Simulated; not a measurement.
# GeSe (Pnma): band gap by G0W0 on HSE06, part 2 of 2

How far does one-shot GW move the HSE06 gap of GeSe (Pnma)?

HSE06, then G0W0 on it, plane waves, PAW. Known limits of the many-body steps: finite bands, screening cutoff and k mesh; no spin-orbit coupling in G0W0.

So far. Step 2 (HSE06 levels on the mesh and at listed points): Over mesh and listed points the gap is 1.128 eV, from k = (0.000, 0.000, 0.333) to k = Γ. The least direct gap found is 1.244 eV, at k = Γ. On the 2×4×4 mesh alone the same run gives 1.244 eV, so that mesh misses an edge of HSE06: 1.244 − 1.128 = +0.116 eV.

The database entry behind the starting cell differs from later determinations by our own check (about 0.3 % short), so it need not match the best structure at ambient conditions.

In doubt: masses and optical values from hybrid runs of this build are listed as unsure (step 3), which bears on the screening that GW takes from such a start.

## (3) One-shot GW

G0W0 replaces the xc potential by a self-energy built once from the orbitals of the start. Levels are corrected in the window of bands that the input names, at points of the mesh.

This step: G0W0 on HSE06, plane waves, PAW.

Contents of input.yaml:

```yaml
crystal:
  lattice:
    - [10.79, 0.0, 0.0]
    - [0.0, 3.82, 0.0]
    - [0.0, 0.0, 4.38]
  atoms:
    - { symbol: Ge, position: [0.121, 0.75, 0.894] }
    - { symbol: Ge, position: [0.621, 0.75, 0.606] }
    - { symbol: Ge, position: [0.379, 0.25, 0.394] }
    - { symbol: Ge, position: [0.879, 0.25, 0.106] }
    - { symbol: Se, position: [0.852, 0.75, 0.497] }
    - { symbol: Se, position: [0.352, 0.75, 0.003] }
    - { symbol: Se, position: [0.648, 0.25, 0.997] }
    - { symbol: Se, position: [0.148, 0.25, 0.503] }
kpoints:
  mp_grid: { grid: [2, 4, 4] }
hamiltonian:
  xc: hse06
scf:
  occupations: { method: fixed }
gw:
  n_empty_bands: 1073
  ecut_chi: 190.0
  qp_bands: [v2, c2]
  qp_kpoints: band_edges
  screening: { model: contour_deformation }
```

Command:

```bash
$ dft run input.yaml --threads 3 --pin off --max-ram 92160MiB --backend cuda --events-out ev --progress --plain --runs-dir out --devices 1 --max-vram 13GiB  # rebuilt from the run's record
```

Numbers of over 12 decimals in the logs are rounded to 6 here.

What it wrote:

```text
GPUs: using 1 of 1 available (devices: 1).
[...]
GPU FFT provider: cuFFT
GPU libraries: cuBLAS 13.8.2, cuFFT 12.4.0, cuSOLVER 12.3.4
Crystal: 8 atoms, lattice volume = 180.534 Å³
Basis set: ecut = 420 eV, 3547 PW (Γ)
Bands: 72, of which v1, the nominal top of the filled ones, is band 60 counted from 1 (59 counted from 0)
Symmetry: 8 space group operations
[...]
k-points: 18 of 32
[...]
GPU buffer pool allocated for 60750 grid points (all kernels)
[...]
SCF iter   1: F=—  HF=-39057.958471 eV  |F-HF|=—  |Δ(HF+E_count)|=         —  Δρ=1.29e-3  dr2=3.60e-3  ethr=1.77e-3  ⟨swp⟩=5.9  Hψ=5031  notcnv=0
[...]
SCF iter   4: F=-39057.960041 eV  HF=-39057.960030 eV  |F-HF|=1.11e-5  |Δ(HF+E_count)|=   1.63e-4  Δρ=1.59e-4  dr2=3.77e-5  ethr=9.05e-8  ⟨swp⟩=3.0  Hψ=3770  notcnv=0
SCF 1 stopped early in 4 iterations: F = -39057.960041 eV  dr2 = 3.77e-5
[...]
GPU FFT provider: cuFFT
GPU libraries: cuBLAS 13.8.2, cuFFT 12.4.0, cuSOLVER 12.3.4
[...]
GPU buffer pool allocated for 60750 grid points (all kernels)
[...]
Frozen-core exchange: fock
SCF iter   1: F=—  HF=-39067.006549 eV  |F-HF|=—  |Δ(HF+E_count)|=         —  Δρ=8.94e-3  dr2=7.73e-2  ethr=3.14e-7  ⟨swp⟩=8.1  Hψ=6837  notcnv=0
[...]
SCF iter   7: F=-39066.971922 eV  HF=-39066.971922 eV  |F-HF|=2.13e-7  |Δ(HF+E_count)|=   1.17e-5  Δρ=2.27e-5  dr2=4.22e-6  ethr=2.63e-8  ⟨swp⟩=3.0  Hψ=3327  notcnv=0
SCF 2 stopped early in 7 iterations: F = -39066.971922 eV  dr2 = 4.22e-6
hybrid outer 1: dexx = +3.710e-2 eV, tail = 3.48e-4 eV
GPU FFT provider: cuFFT
GPU libraries: cuBLAS 13.8.2, cuFFT 12.4.0, cuSOLVER 12.3.4
GPU buffer pool allocated for 60750 grid points (all kernels)
[...]
Frozen-core exchange: fock
SCF iter   1: F=—  HF=-39066.972648 eV  |F-HF|=—  |Δ(HF+E_count)|=         —  Δρ=7.44e-5  dr2=9.81e-6  ethr=1.45e-6  ⟨swp⟩=2.9  Hψ=2916  notcnv=0
[...]
SCF iter   5: F=-39066.972655 eV  HF=-39066.972656 eV  |F-HF|=6.21e-8  |Δ(HF+E_count)|=   5.95e-7  Δρ=3.62e-6  dr2=4.51e-8  ethr=1.08e-10  ⟨swp⟩=4.9  Hψ=3789  notcnv=0  defer=6
SCF 3 converged in 5 iterations: F = -39066.972655 eV  dr2 = 4.51e-8
[...]
NSCF: frozen V_eff on 18 k-points
Exchange-term sweep: 0 of 18 (spin, k) points
Exchange-term sweep: 1 of 18 (spin, k) points
Exchange-term sweep: 2 of 18 (spin, k) points
Exchange-term sweep: 3 of 18 (spin, k) points
Exchange-term sweep: 4 of 18 (spin, k) points
Exchange-term sweep: 5 of 18 (spin, k) points
Exchange-term sweep: 6 of 18 (spin, k) points
Exchange-term sweep: 7 of 18 (spin, k) points
Exchange-term sweep: 8 of 18 (spin, k) points
Exchange-term sweep: 9 of 18 (spin, k) points
Exchange-term sweep: 10 of 18 (spin, k) points
Exchange-term sweep: 11 of 18 (spin, k) points
Exchange-term sweep: 12 of 18 (spin, k) points
Exchange-term sweep: 13 of 18 (spin, k) points
Exchange-term sweep: 14 of 18 (spin, k) points
Exchange-term sweep: 15 of 18 (spin, k) points
Exchange-term sweep: 16 of 18 (spin, k) points
Exchange-term sweep: 17 of 18 (spin, k) points
Exchange-term sweep: 18 of 18 (spin, k) points
G₀W₀ screening: q 1/18
[... further progress lines ...]
[...]
Free energy (F): -39066.972655 eV
Frozen-core exchange: fock
[...]
Internal energy: -39066.972655 eV  (E = F + TS)
E sigma→0 (E₀):  -39066.972655 eV
Fermi energy:    8.459093 eV
[...]
--- Band table (eV; the first three rows and the last of 18) ---
  k-point 0: bands = [... 56 lower, 7.0264, 7.3243, 7.5992, 8.4591, 9.7028, 11.7912, 11.9261, 12.0390, ... 1 higher]
  k-point 1: bands = [... 56 lower, 6.9684, 7.4694, 8.1891, 8.3467, 10.1461, 10.6622, 11.2491, 11.6031, ... 1 higher]
  k-point 2: bands = [... 56 lower, 7.5773, 7.5773, 8.2247, 8.2247, 10.4321, 10.4321, 11.2495, 11.2495, ... 1 higher]
  k-point 17: bands = [... 56 lower, 6.8534, 6.8534, 6.8534, 6.8534, 11.7365, 11.7365, 11.7365, 11.7365, ... 1 higher]
  guard bands above this table: 7 of the run's 72 bands. The solve was not asked for them (output.publish_guard_bands: true or output.eigenvalues: true publishes all)
--- G₀W₀: contour deformation, 7 samples at zero and on the imaginary axis and 1 off it, 32 q-points, 1073 empty bands' worth ---
  eigenvalues of the whole cell's RPA ε∞ on this k-mesh (on a slab, of 1 + 4πα/V) = 10.4666, 11.0621, 14.1420; static W/v taken at q = 0 is 0.086447
  bands read: the sum over 1133 bands ends inside a degenerate multiplet in 14 slots, whose members it reads at an even weight; the widest, k=15: bands 1133 to 1136 (counted from 1) at 1/4 each
  gw.qp_kpoints: band_edges: 10 of 18 stored k-points solved, in 1 pass; an edge of the gap read off the rows below is read off those points alone
    valence top: of the k-points left out ik 10 came nearest to being solved in a further pass, in band 60 (counted from 1, as in the quasiparticle table): it holds the edge there only if its correction is more favourable than any solved in that band by at least 0.569 eV; those differ by 0.044 eV
    conduction bottom: of the k-points left out ik 7 came nearest to being solved in a further pass, in band 62 (counted from 1, as in the quasiparticle table): it holds the edge there only if its correction is more favourable than any solved in that band by at least 0.837 eV; those differ by 0.060 eV
    ik  band        ε_KS         Σx   Σc(E_QP)       V_xc       Z   E_QP_lin       E_QP  E_QP is
     0    59      7.5992   -16.3294     1.2669   -14.7802  0.7708     7.3157     7.3169  root
     0    60      8.4591   -16.5195     0.8102   -15.3969  0.7793     8.1455     8.1466  root
     0    61      9.7028    -8.3782    -3.5571   -11.7468  0.7955     9.5146     9.5143  root
     0    62     11.7912    -7.4177    -4.0411   -11.2146  0.7888    11.5478    11.5470  root
     1    59      8.1891   -16.5942     0.8491   -15.4448  0.7784     7.8878     7.8888  root
     1    60      8.3467   -16.4308     0.7038   -15.4137  0.7795     8.0323     8.0333  root
     1    61     10.1461    -8.3999    -3.6779   -11.8864  0.7938     9.9551     9.9547  root
     1    62     10.6622    -9.1153    -3.8063   -12.7328  0.7935    10.4738    10.4735  root
     2    59      8.2247   -15.8793     0.4764   -15.0906  0.7825     7.9113     7.9123  root
     2    60      8.2247   -15.8793     0.4764   -15.0906  0.7825     7.9113     7.9123  root
     2    61     10.4321    -9.4022    -3.5965   -12.8064  0.7930    10.2400    10.2397  root
     2    62     10.4321    -9.4022    -3.5965   -12.8064  0.7930    10.2400    10.2397  root
     3    59      7.7187   -15.8578     0.9763   -14.5687  0.7748     7.4047     7.4060  root
     3    60      7.9685   -16.2072     0.7557   -15.1208  0.7785     7.6365     7.6377  root
     3    61     10.2110    -8.3902    -3.7480   -11.9403  0.7936    10.0135    10.0131  root
     3    62     10.2564    -8.4483    -3.6675   -11.9265  0.7938    10.0674    10.0671  root
     4    59      7.4130   -15.9301     1.0939   -14.5408  0.7719     7.1163     7.1176  root
     4    60      7.8131   -16.0690     0.9256   -14.8329  0.7763     7.5014     7.5026  root
     4    61     10.1269    -9.0470    -3.6799   -12.5443  0.7948     9.9447     9.9443  root
     4    62     10.7832    -8.3046    -3.8129   -11.9205  0.7901    10.5866    10.5861  root
     6    59      7.2268   -16.0527     1.0677   -14.6984  0.7725     6.9391     6.9403  root
     6    60      7.2268   -16.0527     1.0677   -14.6984  0.7725     6.9391     6.9403  root
     6    61     10.2116    -8.0187    -3.6402   -11.4632  0.7952    10.0163    10.0159  root
     6    62     10.2116    -8.0187    -3.6402   -11.4632  0.7952    10.0163    10.0159  root
     9    59      8.0908   -16.5453     1.0181   -15.2302  0.7758     7.7927     7.7938  root
     9    60      8.0908   -16.5453     1.0181   -15.2302  0.7758     7.7927     7.7938  root
     9    61     11.5034    -7.3696    -4.0321   -11.1641  0.7913    11.2666    11.2659  root
     9    62     11.5034    -7.3696    -4.0321   -11.1641  0.7913    11.2666    11.2659  root
    11    59      8.1306   -15.9378     0.4653   -15.1575  0.7823     7.8145     7.8156  root
    11    60      8.1306   -15.9378     0.4653   -15.1575  0.7823     7.8145     7.8156  root
    11    61     10.4660    -9.4847    -3.5492   -12.8494  0.7918    10.2818    10.2815  root
    11    62     10.4660    -9.4847    -3.5492   -12.8494  0.7918    10.2818    10.2815  root
    12    59      8.0076   -16.4076     0.9047   -15.1905  0.7776     7.6940     7.6951  root
    12    60      8.0076   -16.4076     0.9047   -15.1905  0.7776     7.6940     7.6951  root
    12    61     10.6493    -8.8154    -3.7380   -12.3584  0.7903    10.4547    10.4543  root
    12    62     10.6493    -8.8154    -3.7380   -12.3584  0.7903    10.4547    10.4543  root
    15    59      6.8213   -15.5296     1.1201   -14.1229  0.7693     6.5336     6.5348  root
    15    60      6.8213   -15.5296     1.1201   -14.1229  0.7693     6.5336     6.5348  root
    15    61     10.5956    -8.9540    -3.7297   -12.4853  0.7915    10.3977    10.3973  root
    15    62     10.5956    -8.9540    -3.7297   -12.4853  0.7915    10.3977    10.3973  root
```

It took 7.8 min on 1 × NVIDIA H100 80GB HBM3 (shared by 6 runs) with 3 threads of AMD EPYC 7R13 (Zen 3), shared host; peak memory 6 GiB.

This step gave:

| Item | Value |
| --- | --- |
| bands summed | 1133 |
| RPA ε∞ on this mesh (eigenvalues) | 10.47, 11.06, 14.14 |
| plane waves in the screening matrix | 1077 |
| q-points in the mesh | 32 |
| G0W0 gap over the corrected points | 1.368 eV |
| k of the valence top | 0, 0, 0 |
| k of the conduction bottom | 0, 0, 0 |
| starting gap on the mesh | 1.244 eV |
| Z at the valence top | 0.7793 |
| Z at the conduction bottom | 0.7955 |
| least direct G0W0 gap over the corrected points | 1.368 eV |

Over 10 of 18 irreducible mesh points the G0W0 gap is 1.368 eV, direct, at k = Γ. The HSE06 gap of this run on the mesh is 1.244 eV. The two states that bound the G0W0 gap lie that far apart at the start, so the correction of the gap is 1.368 − 1.244 = +0.124 eV.

Labels follow the order of the start: v1 is the top filled band, c1 the lowest empty one; levels that stay degenerate share a row, the window can cut a multiplet, doubted levels are not marked in this list, bands outside the window were not corrected, and the list may be a part of the corrected levels. The levels before and after the correction (eV, zero at the valence-band top of each column):

```tsv
	conduction bottom	valence top
HSE06	1.24	0.00
G0W0	1.37	0.00
```

```tsv
	level	occupation	energy (eV)
HSE06	Γ v2	2	-0.860
HSE06	Γ v1	2	0.000
HSE06	Γ c1	0	1.244
HSE06	Γ c2	0	3.332
G0W0	Γ v2	2	-0.830
G0W0	Γ v1	2	0.000
G0W0	Γ c1	0	1.368
G0W0	Γ c2	0	3.400
```

The parts of the quasiparticle energy for the two states that bound the G0W0 gap, in eV on the run's own scale (QP = start + Σx + Σc − Vxc, with Σc at the quasiparticle energy):

```tsv
edge	k	band	start	Σx	Σc	Vxc	Z	QP
valence top	Γ	60	8.459	−16.520	0.810	−15.397	0.779	8.147
conduction bottom	Γ	61	9.703	−8.378	−3.557	−11.747	0.795	9.514
```

For a hybrid start, Vxc holds its share of exact exchange.

## (4) Side by side

Each gap is the least one over the points named; times are wall times on shared hosts, not benchmarks. A G0W0 time includes the run's own self-consistent start. Runs with listed points see these and the mesh alone, so an edge that moves elsewhere is missed.

```tsv
level	mesh	files, cutoff	bands summed, screening	points	gap (eV)	valence top	conduction bottom	least direct gap (eV)	time
HSE06	2×4×4	soft_2 PAW, 420 eV	-	mesh and listed points	1.128	(0.000, 0.000, 0.333)	Γ	1.244	39 s
G0W0@HSE06	2×4×4	soft_2 PAW, 420 eV	1133, 190 eV	10 of 18 irreducible mesh points	1.368	Γ	Γ	1.368	7.8 min
```

## (5) What came out

| Quantity | Value |
| --- | --- |
| HSE06 gap over mesh and listed points | 1.128 eV, from k = (0.000, 0.000, 0.333) to k = Γ |
| G0W0@HSE06 gap over 10 of 18 irreducible mesh points | 1.368 eV, direct, at k = Γ |
| GW settings | 2×4×4 mesh, 1073 empty bands, screening to 190 eV |
| known limits | finite bands, screening cutoff and k mesh; no spin-orbit coupling in G0W0 |

In words: Over 10 of 18 irreducible mesh points the G0W0 gap is 1.368 eV, direct, at k = Γ. The HSE06 gap of this run on the mesh is 1.244 eV. The two states that bound the G0W0 gap lie that far apart at the start, so the correction of the gap is 1.368 − 1.244 = +0.124 eV. The valence state moves by 8.147 − 8.459 = −0.312 eV and the conduction state by 9.514 − 9.703 = −0.189 eV, on the run's own scale; how far single levels stand from their limit in bands is not shown. Over mesh and listed points, HSE06 puts the valence top at k = (0.000, 0.000, 0.333), where no G0W0 correction was computed. The G0W0 gap over the whole zone is therefore not known from this run; at its settings it can only be equal to or under the 1.368 eV found, and no correction is carried over from another point. For the start itself the gap is 1.128 eV over mesh and listed points and 1.244 eV on the mesh of the G0W0 run. No second run with other bands and screening cutoff is shown, so the distance to the basis limit is not known. On another start, G0W0@PBE runs of this series (2×4×4 mesh, soft_2 PAW; not shown as steps) give 0.966 eV with 236 bands and 57 eV, 1.098 eV with 558 bands and 114 eV and 1.167 eV with 1133 bands and 190 eV. G0W0 on other starts in this series, not shown as steps and not all at these settings: 1.167 eV on PBE (2×4×4, soft_2 PAW, 1133 bands, 190 eV) and 1.155 eV on PBEsol (2×4×4, soft_2 PAW, 1133 bands, 190 eV). Two runs of this series at another level, not shown as steps, test spin-orbit coupling. PBE+SOC against PBE: 0.613 − 0.636 = −0.023 eV, with the same mesh, set of files (read in its fully relativistic form for the spin-orbit run) and cutoff, and both edges at the same k points. The spin-orbit run sees mesh and listed points alone, so its gap is an upper bound: the coupling can move an edge off these points, and the change over the zone, its sign included where it is small, is not known. What spin-orbit coupling does to the G0W0 levels was not computed, so no sum with the G0W0 gap is formed. The G0W0 runs are scalar-relativistic. No pair of G0W0 runs that differ in the mesh alone is shown (2×4×4 is a supercell whose nearest images lie 15 Å apart), so the error from the mesh is not known here. G0W0 is shown with one set of atomic data (soft_2 PAW), so the error from the files is not known here.

[Paths, hosts, dates, memory and timing lines, banners, echoed tables and standing remarks are left out of the program output.]

[Logs are printed without paths, hosts, clocks, repeated set-up lines and the standing remarks that a program may print on its own settings, such as how far it seeks lower states.]

[Runs of the session that timed out or met a known fault of the program may be left out.]

[Cells called generated may have been cut or substituted from an entry of the Crystallography Open Database or the Materials Project.]

[Hosts, paths, dates, database ids (printed as entryN), source tags and the programs' standing remarks are cut or masked in the printed files.]

[Where an RPA ε∞ is given, it is that of the G0W0 mesh and is not shown converged in it. Names of k-points follow the symmetry that the program found, which can be lower than the space group named. Band edges on a path are those of the sampled points; other points can move an edge, and change direct to indirect where valleys lie close.]

[Hybrid gaps are those of their k-mesh and are not shown converged in it.]
